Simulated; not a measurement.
In doubt: masses and optical values from hybrid runs of this build are listed as unsure (in some of the runs), which bears on the screening that GW takes from such a start.

System: VBiO4 (I4_1/a).

```xyz
12
Lattice="-2.5611 2.5611 5.7961 2.5611 -2.5611 5.7961 2.5611 2.5611 -5.7961" Properties=species:S:1:pos:R:3 pbc="T T T"
V     0.0000    0.0000    5.7961
V     2.5611    0.0000    2.8980
Bi    0.0000    0.0000    0.0000
Bi    0.0000    2.5611    2.8980
O     3.2834    1.2804   -0.9172
O     3.8417    0.7224    1.9808
O     1.2804   -0.7224    1.9808
O    -0.7224    1.2806    4.8788
O     3.2834   -1.2806    3.8153
O     1.2806    0.7224    6.7133
O     1.8387    1.2806    3.8153
O     1.2804    1.8387    0.9172
```

The cell and positions are those that the Materials Project relaxed with its own functionals (PBE, PBE+U or r2SCAN), kept fixed. Spin-orbit coupling is left out unless a run names it.

Gaps computed with an electronic-structure code without a self-energy: HSE06 3.20 eV, r2SCAN 2.34 eV and PBE0 3.92 eV.

What gap should G0W0 on HSE06 give (4×4×4 mesh, 833 empty bands, screening to 180 eV, PAW set soft_1 files)?

About 3.73 eV: on its mesh the run moves the gap from 3.34 eV by +0.40 eV. Among the scalar-relativistic levels given, PBE0 is nearest (+0.19 eV). Bands and cutoff are finite, so the gap is not at the basis limit. The miss can reach some tenths of an eV and take either sign; the mesh is an error of its own. Where an edge is built on 6p states of lead, bismuth or thallium, scalar-relativistic gaps usually stand too wide, by a few tenths to over one eV. The runs have no spin polarisation. For a closed low-spin shell that is the natural state; where a d or f shell is open it is a constraint, and the gap is then not the crystal's own. With d states at the gap, one-shot GW leans hard on its start. The many-body steps are scalar-relativistic: spin-orbit coupling is not in them.

Wall times in the study that this comes from, which may hold more runs than are used here (VBiO4, 12 atoms), all on 1 × NVIDIA H100 80GB HBM3 (shared by up to 6 runs) with 2 threads of AMD EPYC 7R13 (Zen 3), shared host:

| run | level | k-mesh | cutoff | empty bands | screening cutoff | frequencies | wall time |
| --- | --- | --- | --- | --- | --- | --- | --- |
| SCF and bands | HSE06 | 4×4×4 | 420 eV | – | – | – | 81 s |
| SCF and bands | r2SCAN | 6×6×6 | 500 eV | – | – | – | 10 s |
| G0W0 | HSE06 | 4×4×4 | 420 eV | 833 | 180 eV | contour deformation | 5.1 min |
| SCF and bands | PBE0 | 4×4×4 | 420 eV | – | – | – | 73 s |

[Paths, hosts, dates, memory and timing lines, banners, echoed tables and standing remarks are left out of the program output.]

[Logs are printed without paths, hosts, clocks, repeated set-up lines and the standing remarks that a program may print on its own settings, such as how far it seeks lower states.]

[Runs of the session that timed out or met a known fault of the program may be left out.]

[Cells called generated may have been cut or substituted from an entry of the Crystallography Open Database or the Materials Project.]

[Hosts, paths, dates, database ids (printed as entryN), source tags and the programs' standing remarks are cut or masked in the printed files.]
